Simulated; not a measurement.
## Monolayer MoSeS: surface electronic structure

Aim: the bands that angle-resolved photoemission would see on monolayer MoSeS, and the vacuum level.

Program: an electronic-structure code. Level of theory: DFT, LDA, plane-wave PAW, default files, scalar-relativistic, in the first sound run; inputs show where later runs differ. Results are calculated unless marked as measured.

**1. The starting structure**

The structure is trigonal, space group P-3m1 (No. 164). The conventional cell has a = 3.253 Å, b = 3.253 Å, c = 13.617 Å, α = 90.00°, β = 90.00°, γ = 120.00°. Mo has 3 S at 2.41 Å and 3 Se at 2.53 Å nearest. Nearest to Se lie 3 Mo at 2.53 Å. Nearest to S lie 3 Mo at 2.41 Å. Farther neighbours and most contacts between anions are not listed.

**2. The crystal that the slab is cut from**

The crystal itself, as given and without relaxation, is the reference for what the surface changes.

input.yaml reads:

```yaml
crystal:
  lattice:
    - [3.2525112014, 0.0, 0.0]
    - [-1.6262556007, 2.8167573265, 0.0]
    - [0.0, 0.0, 13.61727037]
  atoms:
    - { symbol: Mo, position: [0.0, 0.0, 0.74085225] }
    - { symbol: Mo, position: [0.0, 0.0, 0.25914775] }
    - { symbol: Se, position: [0.3333333333, 0.6666666667, 0.13511245] }
    - { symbol: Se, position: [0.6666666667, 0.3333333333, 0.86488755] }
    - { symbol: S, position: [0.6666666667, 0.3333333333, 0.6294122] }
    - { symbol: S, position: [0.3333333333, 0.6666666667, 0.3705878] }
kpoints:
  mp_grid: { grid: [12, 12, 2] }
scf:
  occupations: { method: fermi_dirac, width: 0.02 }
  n_extra_bands: 12
hamiltonian:
  xc: lda
  pseudopotentials: { kind: paw }
output:
  forces: true
  stress: true
  efg: { contact_densities: true }
  dos:
    projected: true
    de: 0.05
    e_range: [-30, 12]
    nscf_kmesh: { grid: [18, 18, 4] }
```

On the command line:

```
$ dft run input.yaml --threads 2 --pin off --max-ram 4096MiB --backend cpu --events-out ev --progress --plain --runs-dir out
```

Numbers of over 12 decimals in the logs are rounded to 6 here.

What it wrote:

```text
scf.n_extra_bands = 12 over 36 filled bands (N_el = 72.0): the run solves 48 bands
Mo: output.efg is read without spin–orbit coupling, which moves field gradients at and beside such atoms by some per cent and up to a factor of two; PAW files take it under magnetization.noncollinear and magnetization.spin_orbit
Engine: dft, aarch64-unknown-linux-gnu
Pseudopotentials: kind: paw
Pseudopotential: Mo, paw, valence charge 14, recommended cutoff 420 eV (normal), Mo.paw
Pseudopotential: Se, paw, valence charge 16, recommended cutoff 420 eV (normal), Se.paw
Pseudopotential: S, paw, valence charge 6, recommended cutoff 420 eV (normal), S.paw
Functional definition: SPW92
  exchange = slater_x
  correlation = pw_c
Crystal: 6 atoms, lattice volume = 124.755 Å³
Basis set: ecut = 420 eV, 2481 PW (Γ)
Bands: 48, of which v1, the nominal top of the filled ones, is band 36 counted from 1 (35 counted from 0)
Symmetry: 12 space group operations
Space group: P-3m1 (ITA 164), of the structure as read, at distance tolerance 5.0e-5 Å
k-points: 38 of 288
Non-local potential: Mo, projectors of the file, l = 0: 3, l = 1: 2, l = 2: 2, l = 3: 1
Non-local potential: Se, projectors of the file, l = 0: 2, l = 1: 2, l = 2: 3, l = 3: 1
Non-local potential: S, projectors of the file, l = 0: 2, l = 1: 2, l = 2: 2
PAW form: soft (Blöchl's): semilocal exchange-correlation on the pseudo side does not see the compensation charge
PAW frozen core: Mo, regenerated for the run's functional, and the local potential with it (the file was generated under x = pbe(κ = 0.804, μ = 0.219515), c = pbe(β = 0.066725))
PAW frozen core: Se, regenerated for the run's functional, and the local potential with it (the file was generated under x = pbe(κ = 0.804, μ = 0.219515), c = pbe(β = 0.066725))
PAW frozen core: S, regenerated for the run's functional, and the local potential with it (the file was generated under x = pbe(κ = 0.804, μ = 0.219515), c = pbe(β = 0.066725))
PAW one-centre angular grid: Mo, 590 points (default); XC on 64 Gauss nodes
PAW one-centre angular grid: Se, 590 points (default); XC on 64 Gauss nodes
PAW one-centre angular grid: S, 110 points (default); XC on 64 Gauss nodes
Initial density: superposition of atomic densities (neutral atoms: chi_scale 0, normalization atom), corrected by the library's trained network
Initial wavefunctions: pseudopotential atomic-orbital guess
Functional: x = slater, c = lda
SCF iter   1: F=—  HF=-22196.222970 eV  |F-HF|=—  |Δ(HF+E_count)|=         —  Δρ=8.29e-3  dr2=3.04e-1  ethr=1.77e-3  ⟨swp⟩=6.6  Hψ=7223  notcnv=0  defer=9
preconditioner: auto → Resta (q_TF=auto, 2.489 Å⁻¹)  ε∞=5.5  [insulator: Δε(μ)=0.894 eV  Ē_g=9.377 eV  σ=0.020 eV  W_gap=1.00  n_scr=40 (ndim 8)  ℏωp=19.9 eV  f_vac=0.119  D(μ)=0.00/eV (n_scr^D=0)  ε∞_Penn≈5.5]
SCF iter   2: F=—  HF=-22196.201813 eV  |F-HF|=—  |Δ(HF+E_count)|=   2.12e-2  Δρ=4.14e-3  dr2=3.50e-2  ethr=4.23e-4  ⟨swp⟩=2.3  Hψ=2454  notcnv=0  defer=143
SCF iter   3: F=—  HF=-22196.199150 eV  |F-HF|=—  |Δ(HF+E_count)|=   2.66e-3  Δρ=2.52e-3  dr2=3.08e-3  ethr=4.86e-5  ⟨swp⟩=2.0  Hψ=2167  notcnv=0  defer=150
SCF iter   4: F=—  HF=-22196.199456 eV  |F-HF|=—  |Δ(HF+E_count)|=   3.06e-4  Δρ=6.18e-4  dr2=8.11e-4  ethr=4.27e-6  ⟨swp⟩=2.0  Hψ=2275  notcnv=0  defer=150
SCF iter   5: F=—  HF=-22196.199363 eV  |F-HF|=—  |Δ(HF+E_count)|=   9.33e-5  Δρ=1.74e-4  dr2=9.18e-5  ethr=1.13e-6  ⟨swp⟩=2.2  Hψ=2804  notcnv=0  defer=150
SCF iter   6: F=—  HF=-22196.199358 eV  |F-HF|=—  |Δ(HF+E_count)|=   4.98e-6  Δρ=6.85e-5  dr2=9.57e-6  ethr=1.27e-7  ⟨swp⟩=1.9  Hψ=1779  notcnv=0  defer=150
SCF iter   7: F=—  HF=-22196.199360 eV  |F-HF|=—  |Δ(HF+E_count)|=   1.87e-6  Δρ=2.14e-5  dr2=1.13e-6  ethr=1.33e-8  ⟨swp⟩=2.4  Hψ=2574  notcnv=0  defer=150
SCF iter   8: F=-22196.199360 eV  HF=-22196.199360 eV  |F-HF|=5.49e-9  |Δ(HF+E_count)|=   3.98e-7  Δρ=5.89e-6  dr2=7.78e-8  ethr=1.39e-10  ⟨swp⟩=9.5  Hψ=8172  notcnv=0
SCF 1 converged in 8 iterations: F = -22196.199360 eV  dr2 = 7.78e-8
  greatest PAW one-centre occupation: 1.000 electrons in one spin orbital (limit 2), on the Se atom at site 3 (counted from 0), in its partial waves of l = 2
NSCF: frozen V_eff on 138 k-points
SCF converged after 8 iterations
Free energy (F): -22196.199360 eV
Harris-Foulkes:  -22196.199360 eV  (|F-HF|=5.49e-9)
Internal energy: -22196.199360 eV  (E = F + TS)
E sigma→0 (E₀):  -22196.199360 eV
Fermi energy:    10.425941 eV
--- Per-component energies (eV) ---
  E_band       = -1107.681555
  E_kinetic    = 1335.739481
  E_local      = -10958.821433  (includes V_loc(G=0)·N_el)
  E_nonlocal   = -823.713454
  E_hartree    = 5024.363879
  E_xc         = -765.334138
  E_vxc        = -830.792867  (∫ρ·V_xc dr)
  E_paw        = -10970.225681  (= ΣΔE_a)
  E_vpaw       = 121.165027  (= ΣTr[D̂ρ^β])
  E_aug_tail   = -0.001186  (compensation charges beyond the density's cutoff)
  E_ewald      = -5043.893581
  E_core_change = 5.686752  (= ΣΔE_core)
  E_smearing   = -0.000000  (= −TS)
  E_closure    = -0.000000  (closes the sum)
  Σ components = -22196.199360   (vs F -22196.199360, Δ=0.00e0)
--- Forces (eV/Å), atoms counted from 1 ---
  atom   1  Mo     0.00000000     0.00000000    -0.01304743
  atom   2  Mo     0.00000000    -0.00000000     0.01304743
  atom   3  Se     0.00000000    -0.00000000     0.35035409
  atom   4  Se     0.00000000     0.00000000    -0.35035409
  atom   5  S      0.00000000     0.00000000     0.34865299
  atom   6  S      0.00000000    -0.00000000    -0.34865299
  max |Σ_I F_I| component: 1.11e-16 eV/Å
--- Stress (GPa, compression-positive) ---
       -5.988541       0.000000       0.000000
        0.000000      -5.988541       0.000000
        0.000000       0.000000      -4.115211
  P = ⅓ Tr σ = -5.3641 GPa (-53.641 kbar)
--- PAW observables at the nuclei: V_zz in 10²¹ V/m², potentials from the cell's mean, atoms counted from 1 ---
  atom   1  Mo V_zz =    -7.352513   η = 0.0000   by run symmetry: allowed
            electrostatic potential = -6350.530614 V   contact ρ = 592709.082718 e/Å³
  atom   2  Mo V_zz =    -7.352513   η = 0.0000   by run symmetry: allowed
            electrostatic potential = -6350.530614 V   contact ρ = 592709.082718 e/Å³
  atom   3  Se V_zz =   -10.523319   η = 0.0000   by run symmetry: allowed
            electrostatic potential = -4711.776911 V   contact ρ = 261632.907970 e/Å³
  atom   4  Se V_zz =   -10.523319   η = 0.0000   by run symmetry: allowed
            electrostatic potential = -4711.776911 V   contact ρ = 261632.907970 e/Å³
  atom   5  S  V_zz =    -5.770194   η = 0.0000   by run symmetry: allowed
            electrostatic potential = -1636.092998 V   contact ρ = 19607.630594 e/Å³
  atom   6  S  V_zz =    -5.770194   η = 0.0000   by run symmetry: allowed
            electrostatic potential = -1636.092998 V   contact ρ = 19607.630594 e/Å³
--- Band table (eV; the first three rows and the last of 38) ---
  k-point 0: bands = [... 32 lower, 8.2127, 8.3983, 9.1270, 9.9578, 12.2403, 12.2403, 12.2984, 12.2984, ... 8 higher]
  k-point 1: bands = [... 32 lower, 8.2127, 8.2127, 9.4487, 9.8771, 12.2532, 12.2532, 12.2825, 12.2825, ... 8 higher]
  k-point 2: bands = [... 32 lower, 8.2039, 8.7337, 9.1366, 9.8378, 12.0558, 12.1089, 12.1811, 12.3476, ... 8 higher]
  k-point 37: bands = [... 32 lower, 7.4112, 7.4112, 9.4315, 9.4315, 10.9639, 10.9778, 12.1883, 12.1883, ... 8 higher]
```

Elapsed: 19 s, on 2 threads of Arm Neoverse V2, shared host; peak memory 0.63 GiB; 37 s of CPU time.

This step gave:

- free energy: -22196.1994 eV
- Fermi energy: 10.43 eV
- symmetry operations: 12
- pressure: -5.364 GPa
- gap on the k-mesh: 0.9758 eV
- zero of energy: valence-band maximum
- share of occupied states in no projected shell: 0.0099 of the occupied states in the window

The spectra weight each projected shell by its atomic cross section (Dirac–Hartree–Slater) and angular factor, for unpolarised light with the analyser at 60° from the beam. Broadening, on top of any smearing of the DOS itself: a Gaussian of 0.45 eV and a Lorentzian of 0.1 eV plus 0.03 times the binding energy (full widths), Fermi edge at 300 K. Curves are cut 10 eV under the photon energy, above any shell that the free atom's threshold puts out of reach, or at the lower edge of the window: 16.3 eV at 100 eV, 16.3 eV at 1486.7 eV and 16.3 eV at 5414.7 eV. Dipole terms alone, which is rough above 3 keV; no background, satellites or final-state effects.

How the area divides among the shells (%):

```csv
shell,100 eV,1486.7 eV,5414.7 eV
Mo 5s,0.7,0.9,2.3
Mo 4d,8.8,35.4,13.9
Se 4s,11.1,16.5,36.6
Se 4p,9.7,23.8,24.5
S 3s,19.4,14.5,19.1
S 3p,50.1,8.7,3.4
```

At this lattice the functional leaves a pressure of -5.4 GPa, which narrows the bands against the functional's own equilibrium.

**3. Relaxing the atoms**

System of this step: MoSeS. The cell holds 3 atoms: 1 S, 1 Mo and 1 Se. Cell: a = 3.253 Å, b = 3.253 Å, c = 18.207 Å, α = 90.0°, β = 90.0°, γ = 120.0°. It derives from MoSeS. How the cell was made: sheets cut from a layered crystal; 1 sheet. Regions: L1, 1 atom (1 S); L2, 1 atom (1 Mo); L3, 1 atom (1 Se). Vacuum lies along c.

The cut or typed positions aren't at rest, and spectra shift with geometry, so the relaxation comes first. A dipole correction cancels the field between unlike faces. A dispersion term is on. Its parameters are those fitted for PBE, a rough choice beside LDA, which binds strongly by itself.

input.yaml reads:

```yaml
crystal:
  lattice:
    - [3.252511201, 0.0, 0.0]
    - [-1.626255601, 2.816757327, 0.0]
    - [0.0, 0.0, 18.2065315064]
  atoms:
    - { symbol: S, position: [0.333333333, 0.666666667, 0.588059922] }
    - { symbol: Mo, position: [0.0, 0.0, 0.504710203] }
    - { symbol: Se, position: [0.333333333, 0.666666667, 0.411940078] }
kpoints:
  mp_grid: { grid: [6, 6, 1] }
scf:
  occupations: { method: fermi_dirac, width: 0.02 }
  n_extra_bands: 8
hamiltonian:
  xc: lda
  pseudopotentials: { kind: paw }
  dispersion: d3bj
output:
  forces: true
  write_potential: true
  volumetric_format: []
efield:
  axis: 3
  dipole_correction: true
relax:
  f_tol: 0.03
  max_steps: 45
```

What it wrote:

```text
Warning: the engine holds no damping parameters fitted to this dispersion correction and functional, so the run takes those fitted to pbe (hamiltonian.dispersion, under Limitations)
[...]
Crystal: 3 atoms, lattice volume = 166.800 Å³
Basis set: ecut = 420 eV, 3325 PW (Γ)
Bands: 26, of which v1, the nominal top of the filled ones, is band 18 counted from 1 (17 counted from 0)
Symmetry: 6 space group operations
[...]
k-points: 7 of 36 (time reversal used)
[...]
SCF iter   1: F=—  HF=-11099.028681 eV  |F-HF|=—  |Δ(HF+E_count)|=         —  Δρ=5.33e-3  dr2=1.77e-1  ethr=1.77e-3  p=-0.061 e·Å  D=-6.60e-2 V/Å  ΔV_dip=1.20 eV  dr2_dipole=5.02e-2  V_vac-E_F(+/−)=5.74/4.54 eV  ⟨swp⟩=9.6  Hψ=1021  notcnv=0  defer=1
efield: sawtooth ramp at fractional position 0.9500 (placed from the atoms, in the widest stretch of the axis that holds none; the zero of the levels goes with the place), width 0.1000; the density the first Hamiltonian is built on has a dipole p = -0.061 e·Å; the dipole correction subtracts the counter field D = -6.60e-2 V/Å, which shifts the + side's vacuum level by +1.20 eV against the − side's; the planar-averaged density in the ramp window peaks in size at 5.3e-5 e/Å³
[...]
SCF iter   2: F=—  HF=-11099.428870 eV  |F-HF|=—  |Δ(HF+E_count)|=   4.00e-1  Δρ=1.43e-2  dr2=3.74e0  ethr=4.92e-4  p=0.091 e·Å  D=9.91e-2 V/Å  ΔV_dip=-1.80 eV  dr2_dipole=1.18e0  V_vac-E_F(+/−)=4.29/6.09 eV  ⟨swp⟩=4.1  Hψ=389  notcnv=0  defer=24  recentre
[...]
SCF iter   7: F=-11099.011500 eV  HF=-11099.011504 eV  |F-HF|=3.20e-6  |Δ(HF+E_count)|=   1.31e-5  Δρ=4.86e-5  dr2=4.55e-6  ethr=6.25e-8  p=-0.036 e·Å  D=-3.93e-2 V/Å  ΔV_dip=0.72 eV  dr2_dipole=2.76e-7  V_vac-E_F(+/−)=5.50/4.78 eV  ⟨swp⟩=13.3  Hψ=1670  notcnv=0
SCF 1 converged in 7 iterations: F = -11099.011500 eV  dr2 = 4.55e-6
[...]
relax step   1: F+E_penalty+E_count = -11099.01150044 eV  Δ(F+E_penalty+E_count) = +0.000e0 eV  max|allowed force component| = 5.287e-1 eV/Å  Δτ_max = 0.0000 Å  (7 SCF iters, dr2 threshold 2.25e-5 eV, accepted)
[...]
iter 1 solved again at ethr=3.79e-5 eV; its pass at ethr=3.10e-3 eV (dr2=1.37e-2 eV) is discarded
SCF iter   1: F=—  HF=-11099.017131 eV  |F-HF|=—  |Δ(HF+E_count)|=         —  Δρ=2.58e-3  dr2=1.51e-2  ethr=3.79e-5  p=-0.036 e·Å  D=-3.93e-2 V/Å  ΔV_dip=0.72 eV  dr2_dipole=7.83e-6  V_vac-E_F(+/−)=5.56/4.85 eV  ⟨swp⟩=2.6  Hψ=778  notcnv=0  defer=27
efield: sawtooth ramp at fractional position 0.9500 (handed on by an earlier solve), width 0.1000; the density the first Hamiltonian is built on has a dipole p = -0.036 e·Å; the dipole correction subtracts the counter field D = -3.93e-2 V/Å, which shifts the + side's vacuum level by +0.72 eV against the − side's; the planar-averaged density in the ramp window peaks in size at 1.3e-5 e/Å³
[...]
SCF iter   2: F=—  HF=-11099.021384 eV  |F-HF|=—  |Δ(HF+E_count)|=   4.25e-3  Δρ=3.22e-3  dr2=5.16e-2  ethr=3.79e-5  p=-0.034 e·Å  D=-3.72e-2 V/Å  ΔV_dip=0.68 eV  dr2_dipole=3.50e-5  V_vac-E_F(+/−)=5.36/4.68 eV  ⟨swp⟩=3.0  Hψ=291  notcnv=0  defer=27  recentre
[...]
SCF iter   6: F=-11099.013994 eV  HF=-11099.013994 eV  |F-HF|=2.60e-7  |Δ(HF+E_count)|=   6.06e-6  Δρ=8.17e-5  dr2=4.99e-6  ethr=4.85e-8  p=-0.034 e·Å  D=-3.71e-2 V/Å  ΔV_dip=0.68 eV  dr2_dipole=4.15e-8  V_vac-E_F(+/−)=5.53/4.85 eV  ⟨swp⟩=11.0  Hψ=1481  notcnv=0
SCF 2 converged in 6 iterations: F = -11099.013994 eV  dr2 = 4.99e-6
relax step   2: F+E_penalty+E_count = -11099.01399375 eV  Δ(F+E_penalty+E_count) = -2.493e-3 eV  max|allowed force component| = 6.213e-1 eV/Å  Δτ_max = 0.0581 Å  (6 SCF iters, dr2 threshold 1.75e-5 eV, accepted)
SCF iter   1: F=—  HF=-11099.028105 eV  |F-HF|=—  |Δ(HF+E_count)|=         —  Δρ=1.20e-3  dr2=3.42e-3  ethr=8.78e-5  p=-0.034 e·Å  D=-3.71e-2 V/Å  ΔV_dip=0.68 eV  dr2_dipole=2.41e-5  V_vac-E_F(+/−)=5.49/4.82 eV  ⟨swp⟩=3.7  Hψ=434  notcnv=0  defer=27
[...]
SCF iter   6: F=-11099.027214 eV  HF=-11099.027217 eV  |F-HF|=3.11e-6  |Δ(HF+E_count)|=   1.45e-7  Δρ=4.90e-5  dr2=4.24e-6  ethr=4.74e-8  p=-0.035 e·Å  D=-3.85e-2 V/Å  ΔV_dip=0.70 eV  dr2_dipole=1.94e-7  V_vac-E_F(+/−)=5.51/4.81 eV  ⟨swp⟩=12.6  Hψ=1561  notcnv=0
SCF 3 converged in 6 iterations: F = -11099.027214 eV  dr2 = 4.24e-6
relax step   3: F+E_penalty+E_count = -11099.02721398 eV  Δ(F+E_penalty+E_count) = -1.322e-2 eV  max|allowed force component| = 4.272e-2 eV/Å  Δτ_max = 0.0273 Å  (6 SCF iters, dr2 threshold 2.41e-5 eV, accepted)
SCF iter   1: F=—  HF=-11099.027252 eV  |F-HF|=—  |Δ(HF+E_count)|=         —  Δρ=7.80e-5  dr2=1.11e-5  ethr=1.08e-7  p=-0.035 e·Å  D=-3.85e-2 V/Å  ΔV_dip=0.70 eV  dr2_dipole=2.19e-6  V_vac-E_F(+/−)=5.51/4.81 eV  ⟨swp⟩=2.9  Hψ=446  notcnv=0  defer=27
[...]
SCF iter   6: F=-11099.027251 eV  HF=-11099.027251 eV  |F-HF|=9.96e-9  |Δ(HF+E_count)|=   1.18e-8  Δρ=2.71e-6  dr2=1.45e-8  ethr=2.78e-10  p=-0.036 e·Å  D=-3.87e-2 V/Å  ΔV_dip=0.70 eV  dr2_dipole=7.33e-11  V_vac-E_F(+/−)=5.51/4.81 eV  ⟨swp⟩=9.9  Hψ=1065  notcnv=0
SCF 4 converged in 6 iterations: F = -11099.027251 eV  dr2 = 1.45e-8
relax step   4: F+E_penalty+E_count = -11099.02725110 eV  Δ(F+E_penalty+E_count) = -3.713e-5 eV  max|allowed force component| = 8.015e-3 eV/Å  Δτ_max = 0.0009 Å  (6 SCF iters, accepted)
NSCF: frozen V_eff on 7 k-points
the band table was solved once a step of the walk had ended and its energy, with any forces and stress, was formed, with the checks that follow a solve (1311 applications of the Hamiltonian). They found nothing against the state; the energy, forces and stress were not computed again (output.eigenvalues in the input reference)
WARN: The output density's exchange-correlation potential varies sharply where the density is thin. Do not read a vacuum level from v_tot or v_xc, or from such a field of the output density. On a cell that repeats whose density bears no net charge and no dipole along the vacuum's axis use v_es (v_loc + v_h of the components); under efield.dipole_correction with no amplitude use v_es + v_field, which holds any externa [...]
SCF converged after 6 iterations
Free energy (F): -11099.027251 eV
[...]
Internal energy: -11099.027251 eV  (E = F + TS)
E sigma→0 (E₀):  -11099.027251 eV
Fermi energy:    0.601781 eV
Dipole field:    D = -0.038703 V/Å  (p = -0.035677 e·Å, saw-weighted, corrected)
Work function:   Φ+ = 5.5120 eV   Φ− = 4.8073 eV
Levels:          The Fermi level and band energies are counted from a zero that moves with the ramp; work functions are not
[...]
--- Forces (eV/Å), atoms counted from 1 ---
  atom   1  S      0.00000000    -0.00000000    -0.00408089
  atom   2  Mo    -0.00000000    -0.00000000     0.00834734
  atom   3  Se     0.00000000    -0.00000000    -0.00327026
  max |Σ_I F_I| component: 9.96e-4 eV/Å
--- Band table (eV; the first three rows and the last of 7) ---
  k-point 0: bands = [... 14 lower, -1.9382, -1.5399, -1.5399, -0.0391, 2.6618, 2.6618, 3.0547, 3.0547, ... 4 higher]
  k-point 1: bands = [... 14 lower, -2.5959, -1.9220, -1.2349, -0.3262, 2.0293, 2.4270, 2.5633, 3.2450, ... 4 higher]
  k-point 2: bands = [... 14 lower, -3.0022, -1.7274, -1.4465, -1.0548, 1.9631, 1.9853, 3.1275, 3.9513, ... 4 higher]
  k-point 6: bands = [... 14 lower, -3.6697, -3.0249, -2.1443, -0.2413, 1.2565, 2.8016, 3.2273, 4.5032, ... 4 higher]
--- Relaxed structure (4 steps of the walk, 4 accepted, 0 SCFs on fresh bases) ---
  F+E_penalty+E_count = -11099.02725110 eV   max|allowed force component| = 8.015e-3 eV/Å
  atoms:
    - { symbol: S, position: [0.333333, 0.666667, 0.586468] }
    - { symbol: Mo, position: [-1.2353646449151682e-17, -2.4671622798169472e-17, 0.504660] }
    - { symbol: Se, position: [0.333333, 0.666667, 0.413581] }
```

It took 4 s on 2 threads; peak memory 0.37 GiB; 7.6 s of CPU time.

The steps of the relaxation:

```
step  energy less that of the first step (eV)  largest force component (eV/Å)
   1                                   0.0000                          0.5287
   2                                  -0.0025                          0.6213
   3                                  -0.0157                          0.0427
   4                                  -0.0158                          0.0080
```

Forces are held to the 6 operations that the run works with; a distortion that breaks them can't arise in this run.

The atoms that moved most (Å):

```csv
atom,dx,dy,dz,length
Se3,0.000,0.000,0.030,0.030
S1,0.000,0.000,-0.029,0.029
```

Final coordinates:

```xyz
3
Lattice="3.2525 0.0000 0.0000 -1.6263 2.8168 0.0000 0.0000 0.0000 18.2065" Properties=species:S:1:pos:R:3
S     0.0000    1.8778   10.6776
Mo    0.0000    0.0000    9.1881
Se    0.0000    1.8778    7.5299
```

A gap read on the k-mesh alone can miss the band edges.

This step gave:

```
free energy                                                         : -11099.0273 eV
Fermi energy                                                        : 0.6018 eV
symmetry operations                                                 : 6
gap on the k-mesh                                                   : 1.296 eV
ionisation potential, upper face                                    : 6.153 eV
upper vacuum level less the lowest empty level (Kohn–Sham affinity) : 4.857 eV
ionisation potential, lower face                                    : 5.448 eV
```

The relaxation ends 5.3 meV an atom lower, with a largest force component of 0.0080 eV/Å.

(Part 1 of 4 ends here.)

[Logs are printed without paths, hosts, clocks, repeated set-up lines and the standing remarks that a program may print on its own settings, such as how far it seeks lower states.]

[Hosts, paths, dates, database ids (printed as entryN), source tags and the programs' standing remarks are cut or masked in the printed files.]

[Maps of the electrostatic potential energy from the program leave out the sawtooth potential of an applied field or a dipole correction, so their vacuum need not be flat; work functions include it.]
